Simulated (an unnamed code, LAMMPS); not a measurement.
# Amorphous Ga2O3 (100 atoms): from LDA to hybrid functionals

What does exact exchange change in amorphous Ga2O3 (100 atoms)?

Calculated with the unnamed code; Kohn-Sham DFT, PBE, PAW (set soft_2), plane waves.

**What experiment says.** The optical band gap of a magnetron-sputtered, nitrogen-annealed Ga2O3 film, amorphous by X-ray diffraction but with some nanocrystallites and oxygen deficiency, was obtained from its UV-visible transmittance (“Ultra‐High Performance Amorphous Ga2O3 Photodetector Arrays for Solar‐Blind Imaging”, 2021, PMC8529488): optical gap 4.98 eV.

Most raw output is cut from this account.

## Step 1: The structure

The cell holds 100 atoms: 40 Ga and 60 O. Its edges and angles: a = 10.056 Å, b = 10.056 Å, c = 10.056 Å, α = 90.0°, β = 90.0°, γ = 90.0°. 100 atoms (40 Fe, 60 O) placed at random at 4.44 g/cm³, melted at 5000 K for 10 ps at fixed volume with the Morse and Coulomb pair potential with partial charges (Pedone, Malavasi, Menziani, Cormack and Segre, J. Phys. Chem. B 110, 11780 (2006)). Quenched from 5000 K to 300 K at 200 K/ps and fixed volume, held 10 ps at zero pressure, then minimised at fixed cell. Then Fe was replaced by Ga and the cell scaled by 1.003 (the potential has no terms for the new elements, so the cell is a start for a DFT relaxation).

Before any run, some limits are plain. The quench rate of 200 K/ps is many orders above laboratory rates, so the cell is likely richer in defects and strain than a real sample. The network of bonds at the start is that of the classical potential that made the cell, and needn't be the one that DFT or experiment would give. Only the Γ point is sampled, in a cell whose shortest periodic width is 10 Å.

## Step 2: How the cell was made

A classical potential supplies the starting structure, since it reaches far longer times than DFT.

This step: classical MD, Morse and Coulomb pair potential with partial charges (Pedone, Malavasi, Menziani, Cormack and Segre, J. Phys. Chem. B 110, 11780 (2006)) (LAMMPS 22 Jul 2025 - Update 4).

Contents of in.lmp:

```
# melt-quench of Fe40O60
units metal
atom_style charge
boundary p p p
region box block 0 10.6133 0 10.6133 0 10.6133
create_box 2 box
mass 1 55.8450   # Fe
mass 2 15.9990   # O
create_atoms 1 random 40 525667 NULL overlap 1.5 maxtry 2000
create_atoms 2 random 60 525674 NULL overlap 1.5 maxtry 2000
pair_style hybrid/overlay pedone 5.5 coul/long 8.0
pair_coeff * * coul/long
pair_coeff 1 2 pedone 0.418981 1.620376 2.382183 2   # Fe-O
pair_coeff 2 2 pedone 0.042395 1.379316 3.618701 22   # O-O
set type 1 charge 1.8
set type 2 charge -1.2
kspace_style pppm 1.0e-4
neigh_modify delay 0 every 1 check yes
thermo_style custom step time temp pe press density
thermo_modify norm yes
timestep 0.002
thermo 100
min_style cg
minimize 1e-4 1e-4 200 2000
reset_timestep 0
velocity all create 5000 525668 mom yes dist gaussian
fix lim all nve/limit 0.05
fix lan all langevin 5000 5000 0.2 525669 zero yes
thermo 500
run 1000 post no
unfix lim
unfix lan
thermo 833
fix md all nvt temp 5000 5000 0.2
run 5000 post no
unfix md
thermo 1175
fix md all nvt temp 5000 300 0.2
run 11750 post no
unfix md
thermo 1666
fix md all npt temp 300 300 0.2 iso 0 0 2
run 5000 post no
unfix md
thermo 100
min_style cg
minimize 0 1e-3 2000 20000
write_dump all custom glass.dump id type xs ys zs modify sort id
```

The run is started by

```
lmp -in in.lmp -log none -nocite
```

## Step 3: Plane-wave single point

This run is the reference for what follows, at a cutoff of 420 eV.

Contents of input.yaml:

```yaml
crystal:
  lattice:
    - [10.05578, 0.0, 0.0]
    - [0.0, 10.05578, 0.0]
    - [0.0, 0.0, 10.05578]
  atoms:
    - { symbol: Ga, position: [0.61396, 0.10328, 0.06539] }
    - { symbol: Ga, position: [0.80453, 0.86406, 0.63278] }
    - { symbol: Ga, position: [0.92691, 0.33734, 0.64869] }
    - { symbol: Ga, position: [0.5072, 0.48962, 0.0223] }
    - { symbol: Ga, position: [0.72167, 0.55081, 0.77009] }
    - { symbol: Ga, position: [0.97923, 0.11581, 0.90678] }
    - { symbol: Ga, position: [0.45965, 0.3118, 0.80366] }
    - { symbol: Ga, position: [0.30507, 0.73795, 0.42522] }
    - { symbol: Ga, position: [0.98509, 0.51412, 0.00398] }
    - { symbol: Ga, position: [0.17098, 0.83478, 0.12774] }
    - { symbol: Ga, position: [0.52266, 0.92588, 0.6114] }
    - { symbol: Ga, position: [0.69921, 0.10757, 0.76416] }
    - { symbol: Ga, position: [0.76808, 0.32826, 0.94765] }
    - { symbol: Ga, position: [0.78815, 0.36192, 0.2676] }
    - { symbol: Ga, position: [0.81617, 0.10179, 0.41131] }
    - { symbol: Ga, position: [0.0365, 0.0633, 0.63662] }
    - { symbol: Ga, position: [0.02174, 0.55149, 0.31715] }
    - { symbol: Ga, position: [0.57662, 0.65336, 0.42326] }
    - { symbol: Ga, position: [0.35485, 0.14166, 0.58927] }
    - { symbol: Ga, position: [0.31219, 0.06097, 0.89485] }
    - { symbol: Ga, position: [0.95655, 0.81844, 0.88643] }
    - { symbol: Ga, position: [0.23222, 0.60595, 0.94175] }
    - { symbol: Ga, position: [0.10274, 0.26062, 0.13398] }
    - { symbol: Ga, position: [0.75343, 0.66384, 0.17054] }
    - { symbol: Ga, position: [0.02424, 0.81732, 0.40781] }
    - { symbol: Ga, position: [0.29064, 0.44063, 0.5083] }
    - { symbol: Ga, position: [0.89222, 0.92355, 0.16426] }
    - { symbol: Ga, position: [0.22335, 0.84943, 0.70551] }
    - { symbol: Ga, position: [0.41917, 0.62072, 0.69969] }
    - { symbol: Ga, position: [0.0659, 0.59088, 0.66037] }
    - { symbol: Ga, position: [0.45348, 0.81154, 0.12258] }
    - { symbol: Ga, position: [0.81475, 0.57127, 0.49707] }
    - { symbol: Ga, position: [0.06966, 0.27331, 0.42173] }
    - { symbol: Ga, position: [0.28694, 0.52543, 0.21878] }
    - { symbol: Ga, position: [0.41112, 0.24795, 0.25994] }
    - { symbol: Ga, position: [0.17527, 0.3308, 0.83651] }
    - { symbol: Ga, position: [0.65613, 0.79432, 0.90662] }
    - { symbol: Ga, position: [0.57969, 0.97672, 0.33706] }
    - { symbol: Ga, position: [0.24307, 0.01534, 0.3565] }
    - { symbol: Ga, position: [0.58115, 0.3293, 0.5365] }
    - { symbol: O, position: [0.14984, 0.45776, 0.09463] }
    - { symbol: O, position: [0.07585, 0.94218, 0.26745] }
    - { symbol: O, position: [0.19179, 0.19624, 0.98046] }
    - { symbol: O, position: [0.00261, 0.97029, 0.01882] }
    - { symbol: O, position: [0.95907, 0.22264, 0.26654] }
    - { symbol: O, position: [0.69584, 0.5436, 0.32109] }
    - { symbol: O, position: [0.95533, 0.30068, 0.00286] }
    - { symbol: O, position: [0.37242, 0.97453, 0.71191] }
    - { symbol: O, position: [0.17583, 0.13022, 0.50862] }
    - { symbol: O, position: [0.17261, 0.42327, 0.3462] }
    - { symbol: O, position: [0.50112, 0.09776, 0.21692] }
    - { symbol: O, position: [0.54474, 0.18733, 0.65983] }
    - { symbol: O, position: [0.68727, 0.25548, 0.40029] }
    - { symbol: O, position: [0.56545, 0.65877, 0.80096] }
    - { symbol: O, position: [0.3378, 0.65795, 0.09117] }
    - { symbol: O, position: [0.91136, 0.42224, 0.42133] }
    - { symbol: O, position: [0.92552, 0.19073, 0.53172] }
    - { symbol: O, position: [0.02621, 0.23089, 0.76713] }
    - { symbol: O, position: [0.80784, 0.74271, 0.78274] }
    - { symbol: O, position: [0.30205, 0.71688, 0.81105] }
    - { symbol: O, position: [0.46141, 0.75593, 0.55197] }
    - { symbol: O, position: [0.34561, 0.45245, 0.89864] }
    - { symbol: O, position: [0.40039, 0.57326, 0.3761] }
    - { symbol: O, position: [0.29717, 0.91883, 0.01939] }
    - { symbol: O, position: [0.67828, 0.99848, 0.51072] }
    - { symbol: O, position: [0.99337, 0.65144, 0.48544] }
    - { symbol: O, position: [0.23108, 0.17972, 0.25593] }
    - { symbol: O, position: [0.8135, 0.79957, 0.03335] }
    - { symbol: O, position: [0.29923, 0.22934, 0.74172] }
    - { symbol: O, position: [0.15693, 0.68039, 0.28848] }
    - { symbol: O, position: [0.76505, 0.12347, 0.94994] }
    - { symbol: O, position: [0.75766, 0.02037, 0.24696] }
    - { symbol: O, position: [0.13744, 0.00011, 0.7871] }
    - { symbol: O, position: [0.88678, 0.51423, 0.6712] }
    - { symbol: O, position: [0.48502, 0.16512, 0.92922] }
    - { symbol: O, position: [0.05316, 0.76659, 0.72868] }
    - { symbol: O, position: [0.07355, 0.70756, 0.01041] }
    - { symbol: O, position: [0.1935, 0.86941, 0.50804] }
    [... 16 atom lines left out ...]
    - { symbol: O, position: [0.90386, 0.51227, 0.17841] }
    - { symbol: O, position: [0.65247, 0.49725, 0.5741] }
    - { symbol: O, position: [0.771, 0.28402, 0.74148] }
    - { symbol: O, position: [0.42282, 0.43897, 0.64798] }
    - { symbol: O, position: [0.57424, 0.91627, 0.02773] }
    - { symbol: O, position: [0.41842, 0.40084, 0.16316] }
kpoints:
  mp_grid: { grid: [1, 1, 1] }
hamiltonian:
  xc: pbe
scf:
  occupations: { method: fixed }
output:
  forces: true
  stress: true
  populations: true
  dos:
    method: { smearing: { sigma: 0.08 } }
    de: 0.1
    projected: { site_lists: { Ga: [Ga], O: [O] } }
  eigenvalues: true
  write_density: true
  write_potential: true
  volumetric_format: npy
```

The run is started by

```
dft run input.yaml --threads 4 --pin off --max-ram 8192MiB --backend cpu --events-out ev --progress --plain --runs-dir out
```

Wall time 25 s (4 threads of Arm Neoverse V2, shared host); peak memory 1.7 GiB; 95 s of CPU time.

The run gave:

```yaml
free_energy: -185379.6847 eV
free_energy_per_atom: -1853.7968 eV/atom
scf_cycles: 9
pressure: 4.55 GPa
r_m_s_force_component: 0.3685 eV/Å
longest_force: 1.32 eV/Å
fermi_energy: 9.031 eV
spacing_of_highest_filled_and_lowest_empty_level: 1.532 eV
spilling_of_the_projection: 0.0031
```

The r.m.s. force component of 0.37 eV/Å and the pressure of 4.6 GPa set the scale for the differences below.

## Step 4: Functional HSE06

HSE06 mixes in a quarter of exact exchange at short range, which counters self-interaction, at a higher cost.

This step: Kohn-Sham DFT, HSE06, PAW (set soft_2), plane waves (unnamed code).

Changes to input.yaml since step 3:

```diff
@@ -10,3 +10,3 @@
 hamiltonian:
-  xc: pbe
+  xc: hse06
 scf:
@@ -22,4 +22 @@
   eigenvalues: true
-  write_density: true
-  write_potential: true
-  volumetric_format: npy
```

The job ended after 6.5 min (4 threads; peak memory 4.4 GiB).

The program notes that the exchange threshold is loose for the stress and the SCF threshold is loose for the stress.

Forces differ from the reference by 114 meV/Å r.m.s., 31 % of their size; the pressure by -9.0 GPa and the gap by +1.7 eV. It took 6.5 min and 20 cycles; the reference's time can't be set against it, since the two runs asked for unlike analyses.

Numbers from this run:

| Item | Value |
| --- | --- |
| free energy | -185391.3752 eV |
| free energy per atom | -1853.9138 eV/atom |
| SCF cycles | 20 |
| pressure | -4.467 GPa |
| r.m.s. force component | 0.4183 eV/Å |
| longest force | 1.444 eV/Å |
| Fermi energy | 7.782 eV |
| gap (highest filled to lowest empty level) | 3.268 eV |
| spilling of the projection | 0.003418 |

Length of the force by element and coordination:

```csv
element,coordination,atoms,mean length of the force (eV/Å),spread,least,most
Ga,all,40,0.693,0.275,0.248,1.40
Ga,4,1,0.776,0,0.776,0.776
Ga,5,12,0.811,0.317,0.355,1.40
Ga,6,25,0.629,0.246,0.248,1.11
Ga,7,2,0.744,0.103,0.641,0.848
O,all,60,0.652,0.281,0.170,1.44
O,3,16,0.766,0.334,0.170,1.44
O,4,40,0.616,0.246,0.174,1.15
O,5,4,0.562,0.233,0.333,0.951
```

Löwdin charges by element and coordination (they lack the spilled electrons, 0.030 e an atom on average):

```csv
element,coordination,atoms,mean charge (e),spread,least,most
Ga,all,40,1.11,0.0192,1.08,1.16
Ga,4,1,1.16,0,1.16,1.16
Ga,5,12,1.12,0.0155,1.10,1.16
Ga,6,25,1.10,0.016,1.08,1.13
Ga,7,2,1.12,0.0024,1.11,1.12
O,all,60,-0.690,0.0182,-0.730,-0.660
O,3,16,-0.702,0.0156,-0.729,-0.671
O,4,40,-0.684,0.0176,-0.730,-0.660
O,5,4,-0.697,0.0061,-0.704,-0.688
```

States in the cell by windows of 1 eV, zero at the Fermi level; the larger projections on atomic orbitals stand beside the total:

```csv
from (eV),to (eV),total,O p,Ga s,Ga p
-10,-8,0.0,0.0,0.0,0.0
-8,-7,19.9,12.5,5.6,1.1
-7,-6,26.5,17.1,6.1,1.9
-6,-5,35.2,24.2,4.5,4.4
-5,-4,44.4,32.9,2.6,6.5
-4,-3,46.0,37.1,0.9,6.1
-3,-2,55.5,47.9,0.6,5.1
-2,-1,65.1,59.9,0.4,2.7
-1,0,66.3,63.4,0.2,1.0
0,1,0.9,0.9,0.0,0.0
1,3,0.0,0.0,0.0,0.0
3,4,2.0,0.1,1.2,0.0
4,5,0.0,0.0,0.0,0.0
```

The curve was stored every 0.100 eV, coarse against its broadening of 0.08 eV, so these counts are rough.

With fixed occupations the program's Fermi level is the highest filled level; weight inside the gap is the broadening of levels at its edges.

Between -22 and -10 eV lie 520 more states.

The levels nearest the highest filled one (over half full), pooled over k-points and spins:

```csv
level less the highest filled one (eV),occupation
-0.276,2
-0.219,2
-0.171,2
-0.156,2
-0.111,2
0,2
3.27,0
5.94,0
6.02,0
6.16,0
6.26,0
6.29,0
```

## Step 5: Functional r2SCAN (500 eV)

The meta-GGA r2SCAN uses the kinetic energy density as well as the density and its gradient. Besides, the cutoff goes from 420 to 500 eV.

This step: Kohn-Sham DFT, r2SCAN, PAW (set soft_2), plane waves (unnamed code).

Changes to input.yaml since step 4:

```diff
@@ -10,3 +10,3 @@
 hamiltonian:
-  xc: hse06
+  xc: r2scan
 scf:
```

It took 48 s on 4 threads; peak memory 3.1 GiB; 3.1 min of CPU time.

Forces differ from the reference by 88 meV/Å r.m.s., 24 % of their size; the pressure by -8.7 GPa and the gap by +0.62 eV. It took 48 s and 10 cycles; the reference's time can't be set against it, since the two runs asked for unlike analyses.

## Step 6: Functional LDA

LDA has no gradient correction and tends to overbind.

This step: Kohn-Sham DFT, LDA, PAW (set soft_2), plane waves (unnamed code).

Changes to input.yaml since step 5:

```diff
@@ -10,3 +10,3 @@
 hamiltonian:
-  xc: r2scan
+  xc: lda
 scf:
```

It took 23 s on 4 threads; peak memory 1.6 GiB.

Forces differ from the reference by 104 meV/Å r.m.s., 28 % of their size; the pressure by -14 GPa and the gap by -0.084 eV.

## Step 7: Functional PBE0

PBE0 mixes in a quarter of exact exchange at all ranges.

This step: Kohn-Sham DFT, PBE0, PAW (set soft_2), plane waves (unnamed code).

Changes to input.yaml since step 6:

```diff
@@ -10,3 +10,3 @@
 hamiltonian:
-  xc: lda
+  xc: pbe0
 scf:
```

Run time: 6.7 min. Hardware: 4 threads; peak memory 4.3 GiB.

Forces differ from the reference by 115 meV/Å r.m.s., 31 % of their size; the pressure by -9.2 GPa and the gap by +2.5 eV. It took 6.7 min and 20 cycles; the reference's time can't be set against it, since the two runs asked for unlike analyses.

## Step 8: Functional PBEsol

PBEsol restores the gradient expansion of exchange for slowly varying densities and usually gives shorter bonds in solids than PBE.

This step: Kohn-Sham DFT, PBEsol, PAW (set soft_2), plane waves (unnamed code).

Changes to input.yaml since step 7:

```diff
@@ -10,3 +10,3 @@
 hamiltonian:
-  xc: pbe0
+  xc: pbesol
 scf:
```

Run time: 24 s. Hardware: 4 threads; peak memory 1.7 GiB; 92 s of CPU time.

Forces differ from the reference by 43 meV/Å r.m.s., 12 % of their size; the pressure by -7.2 GPa and the gap by -0.070 eV.

## Step 9: A run with a doubtful setting

The input is spoilt on purpose; the run shows how that looks.

This step: Kohn-Sham DFT, PBE, PAW (set soft_2), plane waves (unnamed code).

Contents of input.yaml:

```yaml
crystal:
  lattice:
    - [8.044624, 0.0, 0.0]
    - [0.0, 8.044624, 0.0]
    - [0.0, 0.0, 8.044624]
  atoms:
    [... the 100 atom lines of step 3 ...]
kpoints:
  mp_grid: { grid: [1, 1, 1] }
hamiltonian:
  xc: pbe
scf:
  occupations: { method: fixed }
  max_iter: 60
output:
  forces: true
```

Run time: 10 s. Hardware: 4 threads; peak memory 1 GiB.

The SCF closed, but on a changed input, so its numbers are not taken as the system's.

The fault in the input: a lattice far too small (crystal.lattice = [[8.044624, 0.0, 0.0], [0.0, 8.044624, 0.0], [0.0, 0.0, 8.044624]]). The fix is to restore the lattice.

Against the plane-wave single point:

* r.m.s. difference of force components: 3991 meV/Å
* longest difference of force vectors: 12540 meV/Å
* force difference over r.m.s. force: 1083 %

## Step 10: Changed: crystal.symmetry.detect = false

Changed here: crystal.symmetry.detect = false.

Contents of input.yaml:

```yaml
crystal:
  lattice:
    - [10.05578, 0.0, 0.0]
    - [0.0, 10.05578, 0.0]
    - [0.0, 0.0, 10.05578]
  atoms:
    [... the 100 atom lines of step 3 ...]
  symmetry: { detect: false }
kpoints:
  mp_grid: { grid: [1, 1, 1] }
hamiltonian:
  xc: pbe
scf:
  occupations: { method: fixed }
output:
  forces: true
  stress: true
  populations: true
  dos:
    method: { smearing: { sigma: 0.08 } }
    de: 0.1
    projected: { site_lists: { Ga: [Ga], O: [O] } }
  eigenvalues: true
```

The job ended after 23 s (4 threads; peak memory 1.7 GiB).

Forces differ from the reference by 0 meV/Å r.m.s., 1.0e-4 % of their size.

## Step 11: What each setting buys

Each row is set against the plane-wave reference (Kohn-Sham DFT, PBE, PAW (set soft_2), plane waves; r.m.s. force component 0.369 eV/Å). Times are for 4 threads of Arm Neoverse V2, shared host. The reference's time includes grids, which some other runs skip.

```csv
run,"Δ force, r.m.s. (meV/Å)",share of r.m.s. force (%),Δ pressure (GPa),Δ gap (eV),cycles,time,host memory (GiB)
reference,-,-,-,-,9,25 s,1.7
functional HSE06,114,31.0,-9.02,1.74,20,6.5 min,4.4
functional r2SCAN (500 eV),87.9,23.8,-8.70,0.620,10,48 s,3.1
functional LDA,104,28.2,-13.6,-0.0836,10,23 s,1.6
functional PBE0,115,31.2,-9.16,2.48,20,6.7 min,4.3
functional PBEsol,42.6,11.5,-7.20,-0.0699,10,24 s,1.7
crystal.symmetry.detect = false,0,1.0e-4,0,0,9,23 s,1.7
```

(Part 1 of 2 ends here.)

[Logs are printed without paths, hosts, clocks, repeated set-up lines and the standing remarks that a program may print on its own settings, such as how far it seeks lower states.]

[Hosts, paths, dates, database ids (printed as entryN), source tags and the programs' standing remarks are cut or masked in the printed files.]
